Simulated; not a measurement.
**W_B in BP (F-43m), charge 0**

Aim: the structure, spin and electronic states of W_B in BP (F-43m) with charge 0. The model is a cell of 54 host atoms with 1 B taken out and 1 W put in.

Calculated with an electronic-structure code; plane-wave PAW DFT, r2SCAN; relaxation and single points of a defect supercell.

### Step 1. The starting structure

The cell holds 54 atoms: 26 B, 27 P and 1 W. Cell: a = 9.623 Å, b = 9.623 Å, c = 9.623 Å, α = 60.0°, β = 60.0°, γ = 60.0°. It derives from BP (space group F-43m). Nearest the centre at fractional (0.667, 0.333, 0.667): W47 at 0.00 Å, P22 at 1.96 Å, P40 at 1.96 Å, P24 at 1.96 Å, P28 at 1.96 Å, B41 at 3.21 Å, B35 at 3.21 Å, B29 at 3.21 Å.

Known beforehand: the electronic dielectric constant, 9.31, and the static one, 9.42, computed on the host (DFPT, PBEsol, on the r2SCAN cell), and a cell off the functional's own equilibrium shifts the ionic part.

The cell's shortest repeat is 9.6 Å.

The total moment is held at 3 μB.

### Step 2. Relaxing the atoms, r2SCAN

Each atom starts 0.05 Å or so off its site in a random direction: a symmetric start keeps its symmetry, and would miss off-centre moves and Jahn–Teller distortions. Forces are taken on a 2×2×2 shifted mesh. The moment is locked at 3 μB to get this spin state; other moments, where tried, are runs of their own.

Input file q0_M3.relax/input.yaml:

```yaml
crystal:
  lattice:
    - [0.0, 6.80455623, 6.80455623]
    - [6.80455623, 0.0, 6.80455623]
    - [6.80455623, 6.80455623, 0.0]
  atoms:
    - { symbol: B, position: [0.0, 0.0, 0.0] }
    - { symbol: P, position: [0.25, 0.25, 0.25] }
    - { symbol: B, position: [0.0, 0.0, 0.33333333] }
    - { symbol: P, position: [0.25, 0.25, 0.58333333] }
    - { symbol: B, position: [0.0, 0.0, 0.66666667] }
    - { symbol: P, position: [0.25, 0.25, 0.91666667] }
    - { symbol: B, position: [0.0, 0.33333333, 0.0] }
    - { symbol: P, position: [0.25, 0.58333333, 0.25] }
    - { symbol: B, position: [0.0, 0.33333333, 0.33333333] }
    - { symbol: P, position: [0.25, 0.58333333, 0.58333333] }
    - { symbol: B, position: [0.0, 0.33333333, 0.66666667] }
    - { symbol: P, position: [0.25, 0.58333333, 0.91666667] }
    - { symbol: B, position: [0.0, 0.66666667, 0.0] }
    - { symbol: P, position: [0.25, 0.91666667, 0.25] }
    - { symbol: B, position: [0.0, 0.66666667, 0.33333333] }
    - { symbol: P, position: [0.25, 0.91666667, 0.58333333] }
    - { symbol: B, position: [0.0, 0.66666667, 0.66666667] }
    - { symbol: P, position: [0.25, 0.91666667, 0.91666667] }
    - { symbol: B, position: [0.33333333, 0.0, 0.0] }
    - { symbol: P, position: [0.58333333, 0.25, 0.25] }
    - { symbol: B, position: [0.33333333, 0.0, 0.33333333] }
    - { symbol: P, position: [0.58333333, 0.25, 0.58333333] }
    - { symbol: B, position: [0.33333333, 0.0, 0.66666667] }
    - { symbol: P, position: [0.58333333, 0.25, 0.91666667] }
    - { symbol: B, position: [0.33333333, 0.33333333, 0.0] }
    - { symbol: P, position: [0.58333333, 0.58333333, 0.25] }
    - { symbol: B, position: [0.33333333, 0.33333333, 0.33333333] }
    - { symbol: P, position: [0.58333333, 0.58333333, 0.58333333] }
    - { symbol: B, position: [0.33333333, 0.33333333, 0.66666667] }
    - { symbol: P, position: [0.58333333, 0.58333333, 0.91666667] }
    - { symbol: B, position: [0.33333333, 0.66666667, 0.0] }
    - { symbol: P, position: [0.58333333, 0.91666667, 0.25] }
    - { symbol: B, position: [0.33333333, 0.66666667, 0.33333333] }
    - { symbol: P, position: [0.58333333, 0.91666667, 0.58333333] }
    - { symbol: B, position: [0.33333333, 0.66666667, 0.66666667] }
    - { symbol: P, position: [0.58333333, 0.91666667, 0.91666667] }
    - { symbol: B, position: [0.66666667, 0.0, 0.0] }
    - { symbol: P, position: [0.91666667, 0.25, 0.25] }
    - { symbol: B, position: [0.66666667, 0.0, 0.33333333] }
    - { symbol: P, position: [0.91666667, 0.25, 0.58333333] }
    - { symbol: B, position: [0.66666667, 0.0, 0.66666667] }
    - { symbol: P, position: [0.91666667, 0.25, 0.91666667] }
    - { symbol: B, position: [0.66666667, 0.33333333, 0.0] }
    - { symbol: P, position: [0.91666667, 0.58333333, 0.25] }
    - { symbol: B, position: [0.66666667, 0.33333333, 0.33333333] }
    - { symbol: P, position: [0.91666667, 0.58333333, 0.58333333] }
    - { symbol: W, position: [0.66666667, 0.33333333, 0.66666667], spin: 3.0 }
    - { symbol: P, position: [0.91666667, 0.58333333, 0.91666667] }
    - { symbol: B, position: [0.66666667, 0.66666667, 0.0] }
    - { symbol: P, position: [0.91666667, 0.91666667, 0.25] }
    - { symbol: B, position: [0.66666667, 0.66666667, 0.33333333] }
    - { symbol: P, position: [0.91666667, 0.91666667, 0.58333333] }
    - { symbol: B, position: [0.66666667, 0.66666667, 0.66666667] }
    - { symbol: P, position: [0.91666667, 0.91666667, 0.91666667] }
  host:
    repeats: [3, 3, 3]
    atoms:
      - { symbol: B, position: [0.0, 0.0, 0.0] }
      - { symbol: P, position: [0.75, 0.75, 0.75] }
basis:
  ecutwfc: 500
  xc_grid: 2
hamiltonian:
  xc: r2scan
  pseudopotentials: { kind: paw, paw: { folder: soft_1 } }
kpoints:
  mp_grid: { grid: [2, 2, 2], shift: [0.5, 0.5, 0.5] }
magnetization:
  spin_polarized: true
  initial_magnetization: 3
  spin_locking: { lock_magnetization: hard }
scf:
  occupations: { method: fixed }
  max_iter: 80
output:
  forces: true
  charged_corrections:
    epsilon: 9.31
    static_epsilon: 9.42
    defect_position: [0.666667, 0.333333, 0.666667]
relax:
  f_tol: 0.02
  max_steps: 80
  random_displacement: { amplitude: 0.05, seed: 1810 }
checkpoint:
  write: "../q0_M3.relax.run"
  compress: false
  write_wavefunctions: true
  write_every: 100000
```

Started as:

```
dft run input.yaml --threads 4 --pin off --max-ram 7536MiB --backend cpu --events-out ev --progress --plain --runs-dir out
```

Numbers of over 12 decimals in the logs are rounded to 6 here.

What it wrote:

```text
[... repeated set-up lines and file paths are left out, and long positions are rounded to six places ...]
Warning: This run holds its total moment fixed (magnetization.spin_locking.lock_magnetization: hard) and mixes its density by anderson or broyden (scf.mixing.algorithm, typed or taken by auto). [...]
Engine: dft, aarch64-unknown-linux-gnu
Pseudopotentials: kind: paw
Pseudopotential: B, paw, valence charge 3, recommended cutoff 500 eV (meta_gga), soft_1/B.paw
Pseudopotential: P, paw, valence charge 5, recommended cutoff 500 eV (meta_gga), soft_1/P.paw
Pseudopotential: W, paw, valence charge 14, recommended cutoff 500 eV (meta_gga), soft_1/W.paw
Functional definition: r2SCAN
  parameter k0 = 0.174
  parameter k1 = 0.065
  parameter a1 = 4.9479
  exchange = r2scan_x(k0 = k0, k1 = k1, a1 = a1)
  correlation = r2scan_c
Crystal: 54 atoms, lattice volume = 630.129 Å³
Basis set: ecut = 500 eV, 16049 PW (Γ), exchange–correlation on 144×144×144 points (8 copies of the dense FFT grid, shifted against one another)
Bands: 169, of which v1, the nominal top of the filled ones, is band 114 counted from 1 (113 counted from 0)
Symmetry: 1 space group operations
k-points: 4 of 8 (time reversal used)
Non-local potential: B, projectors of the file, l = 0: 2, l = 1: 2, l = 2: 1
Non-local potential: P, projectors of the file, l = 0: 2, l = 1: 2, l = 2: 1
Non-local potential: W, projectors of the file, l = 0: 3, l = 1: 2, l = 2: 2, l = 3: 1
PAW form: soft (Blöchl's): semilocal exchange-correlation on the pseudo side does not see the compensation charge
PAW frozen core: B, regenerated for the run's functional (the file was generated under x = pbe(κ = 0.804, μ = 0.219515), c = pbe(β = 0.066725))
PAW frozen core: P, regenerated for the run's functional (the file was generated under x = pbe(κ = 0.804, μ = 0.219515), c = pbe(β = 0.066725))
PAW frozen core: W, regenerated for the run's functional (the file was generated under x = pbe(κ = 0.804, μ = 0.219515), c = pbe(β = 0.066725))
PAW one-centre angular grid: B, 302 points (default); XC on 223 of its mesh's 2233 points in the sphere
PAW one-centre angular grid: P, 302 points (default); XC on 160 Gauss nodes
PAW one-centre angular grid: W, 590 points (default); XC on 160 Gauss nodes
Initial density: superposition of atomic densities (chi_scale 0.1, normalization cell)
Starting moments: Σ|m| = 3 μB on 1 of 54 sites
Initial wavefunctions: pseudopotential atomic-orbital guess
Functional: x = r2scan, c = r2scan; τ floored in thin density (d = 2e-4 eV/Å³)
SCF iter   1: F=—  HF=-34988.230392 eV  |F-HF|=—  |Δ(HF+E_count)|=         —  Δρ=4.84e-2 (↑4.46e-2 ↓4.84e-2)  dr2=5.42e1  dr2_τ=1.66e0  dr2_m=1.99e0  M=3.000 μB ∫|m|=3.024 μB  β_m=1.20  ethr=3.10e-3  ⟨swp⟩=7.0  Hψ=5656  notcnv=0  defer=411
preconditioner: auto → Resta (q_TF=auto, 2.301 Å⁻¹)  ε∞=4.6  [insulator: Δε(μ)=0.012 eV  Ē_g=11.535 eV  n_scr=136 (ndim 8)  ℏωp=21.9 eV  f_vac=0.000  ε∞_Penn≈4.6]
spin=Collinear: Resta preconditioning applied to the charge; magnetization (m = ρ↑ − ρ↓) channel mixes plain (no charge-response kernel on spin).
SCF iter   2: F=—  HF=-34982.006961 eV  |F-HF|=—  |Δ(HF+E_count)|=    6.22e0  Δρ=3.00e-2 (↑2.96e-2 ↓3.00e-2)  dr2=2.20e1  dr2_τ=1.00e-1  dr2_m=6.64e-2  M=3.000 μB ∫|m|=3.047 μB  β_m=1.20  ethr=3.10e-3  ⟨swp⟩=3.0  Hψ=2373  notcnv=0  defer=421  κ⁻¹=1.0e0(r=1)
SCF iter   3: F=—  HF=-34979.685887 eV  |F-HF|=—  |Δ(HF+E_count)|=    2.32e0  Δρ=1.67e-2 (↑1.67e-2 ↓1.65e-2)  dr2=6.45e0  dr2_τ=3.41e-2  dr2_m=3.06e-2  M=3.000 μB ∫|m|=3.146 μB  β_m=1.20  ethr=3.10e-3  ⟨swp⟩=2.5  Hψ=1608  notcnv=0  defer=422  κ⁻¹=2.0e-1(r=2)
SCF iter   4: F=—  HF=-34979.059990 eV  |F-HF|=—  |Δ(HF+E_count)|=   6.26e-1  Δρ=5.51e-3 (↑5.51e-3 ↓5.47e-3)  dr2=7.62e-1  dr2_τ=3.55e-3  dr2_m=3.95e-3  M=3.000 μB ∫|m|=3.163 μB  β_m=1.20  ethr=2.84e-3  ⟨swp⟩=2.9  Hψ=1958  notcnv=0  defer=422  κ⁻¹=1.8e-2(r=3)
SCF iter   5: F=—  HF=-34979.053555 eV  |F-HF|=—  |Δ(HF+E_count)|=   6.44e-3  Δρ=2.87e-3 (↑2.85e-3 ↓2.87e-3)  dr2=2.25e-1  dr2_τ=8.00e-4  dr2_m=6.93e-4  M=3.000 μB ∫|m|=3.118 μB  β_m=1.20  ethr=3.35e-4  ⟨swp⟩=2.0  Hψ=1080  notcnv=0  defer=428  κ⁻¹=4.7e-3(r=4)
SCF iter   6: F=—  HF=-34979.056225 eV  |F-HF|=—  |Δ(HF+E_count)|=   2.67e-3  Δρ=8.43e-4 (↑8.27e-4 ↓8.43e-4)  dr2=9.64e-3  dr2_τ=2.77e-4  dr2_m=2.51e-4  M=3.000 μB ∫|m|=3.113 μB  β_m=1.20  ethr=9.89e-5  ⟨swp⟩=2.9  Hψ=1985  notcnv=0  defer=428  κ⁻¹=5.4e-4(r=5)
SCF iter   7: F=—  HF=-34979.059641 eV  |F-HF|=—  |Δ(HF+E_count)|=   3.42e-3  Δρ=5.77e-4 (↑5.74e-4 ↓5.77e-4)  dr2=4.25e-3  dr2_τ=1.20e-4  dr2_m=1.00e-5  M=3.000 μB ∫|m|=3.120 μB  β_m=1.20  ethr=4.25e-6  ⟨swp⟩=2.8  Hψ=2134  notcnv=0  defer=428  κ⁻¹=4.4e-5(r=6)
SCF iter   8: F=—  HF=-34979.061970 eV  |F-HF|=—  |Δ(HF+E_count)|=   2.33e-3  Δρ=1.74e-4 (↑1.73e-4 ↓1.74e-4)  dr2=3.49e-4  dr2_τ=8.76e-6  dr2_m=1.39e-5  M=3.000 μB ∫|m|=3.127 μB  β_m=1.20  ethr=1.87e-6  ⟨swp⟩=2.9  Hψ=2099  notcnv=0  defer=428  κ⁻¹=1.0e-5(r=7)
SCF iter   9: F=—  HF=-34979.062273 eV  |F-HF|=—  |Δ(HF+E_count)|=   3.03e-4  Δρ=6.39e-5 (↑6.05e-5 ↓6.39e-5)  dr2=7.30e-5  dr2_τ=4.90e-7  dr2_m=1.58e-6  M=3.000 μB ∫|m|=3.124 μB  β_m=1.20  ethr=1.54e-7  ⟨swp⟩=2.2  Hψ=1683  notcnv=0  defer=428  κ⁻¹=2.1e-6(r=8)
SCF iter  10: F=—  HF=-34979.062298 eV  |F-HF|=—  |Δ(HF+E_count)|=   2.50e-5  Δρ=2.10e-5 (↑2.10e-5 ↓1.77e-5)  dr2=5.62e-6  dr2_τ=1.76e-7  dr2_m=4.04e-7  M=3.000 μB ∫|m|=3.121 μB  β_m=1.20  ethr=4.41e-9  ⟨swp⟩=3.2  Hψ=4564  notcnv=0  κ⁻¹=6.1e-7(r=8)
SCF iter  11: F=-34979.062297 eV  HF=-34979.062298 eV  |F-HF|=7.77e-7  |Δ(HF+E_count)|=   2.46e-7  Δρ=9.11e-6 (↑9.11e-6 ↓8.29e-6)  dr2=1.05e-6  dr2_τ=6.48e-8  dr2_m=4.74e-8  M=3.000 μB ∫|m|=3.122 μB  ethr=2.47e-9  ⟨swp⟩=4.0  Hψ=3414  notcnv=0
SCF 1 converged in 11 iterations: F = -34979.062297 eV  dr2 = 1.05e-6
  greatest PAW one-centre occupation: 1.000 electrons in one spin orbital (limit 2), on the W atom at site 46 (counted from 0), in its partial waves of l = 0
relax step   1: F+E_penalty+E_count = -34979.06229739 eV  Δ(F+E_penalty+E_count) = +0.000e0 eV  max|allowed force component| = 7.400e0 eV/Å  Δτ_max = 0.0000 Å  (11 SCF iters, dr2 threshold 1.00e-5 eV, accepted)
[... the SCF cycles and remarks between the steps are left out from here to the last step ...]
relax step   2: F+E_penalty+E_count = -34984.55064111 eV  Δ(F+E_penalty+E_count) = -5.488e0 eV  max|allowed force component| = 1.699e0 eV/Å  Δτ_max = 0.1949 Å  (7 SCF iters, dr2 threshold 1.00e-4 eV, accepted)
relax step   3: F+E_penalty+E_count = -34985.45001885 eV  Δ(F+E_penalty+E_count) = -8.994e-1 eV  max|allowed force component| = 2.117e-1 eV/Å  Δτ_max = 0.1065 Å  (7 SCF iters, dr2 threshold 1.00e-4 eV, accepted)
relax step   4: F+E_penalty+E_count = -34985.45902159 eV  Δ(F+E_penalty+E_count) = -9.003e-3 eV  max|allowed force component| = 4.322e-2 eV/Å  Δτ_max = 0.0168 Å  (7 SCF iters, dr2 threshold 2.80e-6 eV, accepted)
relax step   5: F+E_penalty+E_count = -34985.45971778 eV  Δ(F+E_penalty+E_count) = -6.962e-4 eV  max|allowed force component| = 2.405e-2 eV/Å  Δτ_max = 0.0074 Å  (7 SCF iters, accepted)
SCF iter   1: F=—  HF=-34985.457434 eV  |F-HF|=—  |Δ(HF+E_count)|=         —  Δρ=3.05e-4 (↑3.02e-4 ↓3.05e-4)  dr2=2.22e-4  dr2_τ=1.21e-3  dr2_m=4.15e-4  M=3.000 μB ∫|m|=3.134 μB  β_m=1.20  ethr=1.26e-6  ⟨swp⟩=5.9  Hψ=2765  notcnv=0  defer=428
SCF iter   2: F=—  HF=-34985.460129 eV  |F-HF|=—  |Δ(HF+E_count)|=   2.70e-3  Δρ=1.09e-4 (↑1.09e-4 ↓1.06e-4)  dr2=1.21e-4  dr2_τ=2.47e-6  dr2_m=3.75e-6  M=3.000 μB ∫|m|=3.134 μB  β_m=1.20  ethr=9.78e-8  ⟨swp⟩=3.0  Hψ=3231  notcnv=0  defer=428  κ⁻¹=1.0e0(r=1)
SCF iter   3: F=—  HF=-34985.460152 eV  |F-HF|=—  |Δ(HF+E_count)|=   2.31e-5  Δρ=7.74e-5 (↑7.74e-5 ↓7.73e-5)  dr2=6.63e-5  dr2_τ=1.06e-6  dr2_m=8.90e-8  M=3.000 μB ∫|m|=3.135 μB  β_m=1.20  ethr=5.31e-8  ⟨swp⟩=2.0  Hψ=1740  notcnv=0  defer=426  κ⁻¹=7.7e-3(r=2)
SCF iter   4: F=—  HF=-34985.459934 eV  |F-HF|=—  |Δ(HF+E_count)|=   2.18e-4  Δρ=2.33e-5 (↑2.15e-5 ↓2.33e-5)  dr2=5.98e-6  dr2_τ=1.53e-7  dr2_m=1.60e-7  M=3.000 μB ∫|m|=3.135 μB  β_m=1.20  ethr=2.92e-8  ⟨swp⟩=2.0  Hψ=1852  notcnv=0  defer=424  κ⁻¹=1.8e-3(r=3)
SCF iter   5: F=—  HF=-34985.459937 eV  |F-HF|=—  |Δ(HF+E_count)|=   3.20e-6  Δρ=7.05e-6 (↑6.51e-6 ↓7.05e-6)  dr2=1.02e-6  dr2_τ=1.01e-8  dr2_m=1.65e-8  M=3.000 μB ∫|m|=3.135 μB  β_m=1.20  ethr=2.64e-9  ⟨swp⟩=2.5  Hψ=1862  notcnv=0  defer=424  κ⁻¹=3.2e-4(r=4)
SCF iter   6: F=—  HF=-34985.459938 eV  |F-HF|=—  |Δ(HF+E_count)|=   2.50e-7  Δρ=3.34e-6 (↑3.34e-6 ↓2.70e-6)  dr2=1.59e-7  dr2_τ=2.21e-9  dr2_m=8.53e-9  M=3.000 μB ∫|m|=3.135 μB  β_m=1.20  ethr=4.51e-10  ⟨swp⟩=2.2  Hψ=1858  notcnv=0  defer=424  κ⁻¹=5.6e-5(r=5)
SCF iter   7: F=-34985.459938 eV  HF=-34985.459938 eV  |F-HF|=1.24e-8  |Δ(HF+E_count)|=   1.00e-7  Δρ=1.46e-6 (↑1.46e-6 ↓1.27e-6)  dr2=2.99e-8  dr2_τ=3.81e-10  dr2_m=9.08e-10  M=3.000 μB ∫|m|=3.135 μB  ethr=4.41e-11  ⟨swp⟩=4.6  Hψ=3661  notcnv=0
SCF 6 converged in 7 iterations: F = -34985.459938 eV  dr2 = 2.99e-8
relax step   6: F+E_penalty+E_count = -34985.45993763 eV  Δ(F+E_penalty+E_count) = -2.198e-4 eV  max|allowed force component| = 7.119e-3 eV/Å  Δτ_max = 0.0075 Å  (7 SCF iters, accepted)
NSCF: frozen V_eff on 4 k-points
the band table was solved once a step of the walk had ended and its energy, with any forces and stress, was formed, with the checks that follow a solve (8250 applications of the Hamiltonian). They found nothing against the state; [...]
iter 1 solved again at ethr=1.32e-11 eV; its pass at ethr=3.10e-3 eV (dr2=3.00e-8 eV) is discarded
SCF iter   1: F=—  HF=-34985.459938 eV  |F-HF|=—  |Δ(HF+E_count)|=         —  Δρ=1.46e-6 (↑1.46e-6 ↓1.27e-6)  dr2=3.00e-8  dr2_τ=3.81e-10  dr2_m=9.06e-10  M=3.000 μB ∫|m|=3.135 μB  β_m=1.20  ethr=1.32e-11  ⟨swp⟩=1.0  Hψ=3776  notcnv=0
SCF iter   2: F=-34985.459938 eV  HF=-34985.459938 eV  |F-HF|=7.33e-9  |Δ(HF+E_count)|=   9.52e-9  Δρ=1.03e-6 (↑1.03e-6 ↓9.63e-7)  dr2=1.74e-8  dr2_τ=1.59e-10  dr2_m=7.83e-11  M=3.000 μB ∫|m|=3.135 μB  ethr=1.32e-11  ⟨swp⟩=3.1  Hψ=3193  notcnv=0
SCF 7 converged in 2 iterations: F = -34985.459938 eV  dr2 = 1.74e-8
NSCF: frozen V_eff on 4 k-points
the band table was solved once a step of the walk had ended and its energy, with any forces and stress, was formed, with the checks that follow a solve (4964 applications of the Hamiltonian). They found nothing against the state; [...]
SCF converged after 2 iterations
Stability not checked: this state was not tested for a lower state beside it, because the mixer in use, unlike msr1, does not test its closes by its own steps (another_mixer; see scf.mixing.algorithm and scf.lower_state_search)
Magnetization: 3.0000 μB (115.0000 up, 112.0000 down)
Absolute magnetization: 3.1388 μB (∫|ρ↑−ρ↓|, with the PAW one-centre terms)
Spin contamination: 0.0201 ħ² per cell (⟨S²⟩ above its minimum at these occupations)
Per-site moments (μB) at R_I (Å): [(0.000636529, 0.809003), (0.014206, 0.796483), (0.00163202, 0.808832), [... 51 left out ...]
Free energy (F): -34985.459938 eV
Harris-Foulkes:  -34985.459938 eV  (|F-HF|=7.33e-9)
Internal energy: -34985.459938 eV  (E = F + TS)
E sigma→0 (E₀):  -34985.459938 eV
Fermi energy:    11.016068 (↑ 11.359899, ↓ 9.299888) eV
--- Per-component energies (eV) ---
  E_band       = 339.089523
  E_kinetic    = 3667.178825
  E_local      = -2979.796372  (includes V_loc(G=0)·N_el)
  E_nonlocal   = 1022.648592
  E_hartree    = 1049.548815
  E_xc         = -2969.380819
  E_vxc        = -3169.331863  (∫ρ·V_xc dr)
  E_paw        = -25962.935002  (= ΣΔE_a)
  E_vpaw       = -446.655996  (= ΣTr[D̂ρ^β])
  E_aug_tail   = 0.000075  (compensation charges beyond the density's cutoff)
  E_vtau       = 145.948464  (kinetic-family band-sum trace: ∫τ·v_τ [+ j·A + Jᵃ·Aᵃ] dr)
  E_ewald      = -8809.203660
  E_core_change = -3.520392  (= ΣΔE_core)
  E_smearing   = -0.000000  (= −TS)
  E_closure    = -0.000000  (closes the sum)
  Σ components = -34985.459938   (vs F -34985.459938, Δ=0.00e0)
--- Forces (eV/Å), atoms counted from 1 ---
  atom   1  B      0.00104614     0.00020929     0.00233070
  atom   2  P      0.00029828    -0.00256308     0.00154914
  [... 19 atoms left out ...]
  atom  22  P     -0.00678547    -0.00550452    -0.00577390
  [... 1 atom left out ...]
  atom  24  P     -0.00043737     0.00449508    -0.00648645
  atom  25  B      0.00248054    -0.00230317    -0.00339402
  [... 2 atoms left out ...]
  atom  28  P      0.00297676    -0.00459832     0.00216550
  atom  29  B      0.00138219     0.00136751     0.00100773
  [... 5 atoms left out ...]
  atom  35  B      0.00048268    -0.00067606    -0.00113397
  [... 4 atoms left out ...]
  atom  40  P     -0.00515457    -0.00024881    -0.00002956
  atom  41  B      0.00050464    -0.00351070    -0.00154471
  [... 3 atoms left out ...]
  atom  45  B      0.00113472    -0.00024691    -0.00073241
  [... 1 atom left out ...]
  atom  47  W      0.00513189     0.00330855     0.00718320
  [... 7 atoms left out ...]
  max |Σ_I F_I| component: 1.18e-3 eV/Å
--- Band table (eV; the first three rows and the last of 8) ---
  k-point 0 ↑: bands = ["-65.1990", "-29.2396", "-29.2152", "-29.2148", [... 161 left out ...] "16.4298", "16.5408", "16.5411", "16.8032"]
  k-point 1 ↑: bands = ["-65.1990", "-29.2396", "-29.2152", "-29.2148", [... 161 left out ...] "16.0233", "16.1508", "16.2244", "16.2971"]
  [... further k-points left out ...]
--- Relaxed structure (6 steps of the walk, 6 accepted, 0 SCFs on fresh bases) ---
  F+E_penalty+E_count = -34985.45993763 eV   max|allowed force component| = 7.119e-3 eV/Å
  atoms:
    - { symbol: B, position: [0.000394, -0.000628, 0.000515] }
    - { symbol: P, position: [0.249896, 0.249663, 0.250006] }
    [... 19 atoms left out ...]
    - { symbol: P, position: [0.573044, 0.239074, 0.573164] }
    [... 1 atom left out ...]
    - { symbol: P, position: [0.570855, 0.236883, 0.954353] }
    - { symbol: B, position: [0.328260, 0.333698, 0.004290] }
    [... 2 atoms left out ...]
    - { symbol: P, position: [0.570884, 0.620139, 0.570999] }
    - { symbol: B, position: [0.328970, 0.333540, 0.667619] }
    [... 5 atoms left out ...]
    - { symbol: B, position: [0.328247, 0.670209, 0.667778] }
    [... 4 atoms left out ...]
    - { symbol: P, position: [0.954308, 0.236862, 0.570932] }
    - { symbol: B, position: [0.667531, -0.005022, 0.667628] }
    [... 3 atoms left out ...]
    - { symbol: B, position: [0.667511, 0.333540, 0.329082] }
    [... 1 atom left out ...]
    - { symbol: W, position: [0.668657, 0.334471, 0.668710] }
    [... 7 atoms left out ...]
```

Run time: 6.7 min. Hardware: 4 threads of Arm Neoverse V1, shared host; peak memory 3.7 GiB.

The steps of the relaxation:

```
step  energy less that of the first step (eV)  largest force component (eV/Å)
   1                                   0.0000                          7.3997
   2                                  -5.4883                          1.6987
   3                                  -6.3877                          0.2117
   4                                  -6.3967                          0.0432
   5                                  -6.3974                          0.0240
   6                                  -6.3976                          0.0071
```

The atoms that moved most (Å, from the sites as typed, ahead of the random displacement, the mean shift of all atoms taken out):

```
atom      dx      dy      dz  length
 P40  -0.174   0.167   0.167   0.293
 P24   0.166   0.166  -0.174   0.293
 P28   0.166  -0.174   0.166   0.292
 P22  -0.144  -0.144  -0.144   0.250
 B43   0.034   0.034   0.008   0.048
 B11   0.008   0.034   0.034   0.048
 B53   0.034   0.008   0.033   0.048
 B37  -0.011   0.031  -0.032   0.046
```

The largest force component ends at 0.0071 eV/Å, within the tolerance of 0.02 eV/Å. The energy fell by 6.40 eV, counted from the randomly displaced start.

Neighbours of W47 at the end:

```
atom  distance (Å)
 P24         2.245
 P40         2.245
 P28         2.245
 P22         2.252
 B11         3.224
 B43         3.225
 B53         3.225
  B5         3.252
 B37         3.252
  B9         3.253
 B25         3.253
 B51         3.253
 B35         3.254
 B41         3.278
 B45         3.278
 B29         3.279
```

[end of part 1 of 2]

[Logs are printed without paths, hosts, clocks, repeated set-up lines and the standing remarks that a program may print on its own settings, such as how far it seeks lower states.]

[Hosts, paths, dates, database ids (printed as entryN), source tags and the programs' standing remarks are cut or masked in the printed files.]

[A defect's name tells the site on which it was built; relaxed atoms can leave that site.]

[For some hosts the program warned that the k-mesh of the response run may be too coarse for force constants and the static dielectric constant; such warnings are not shown here.]
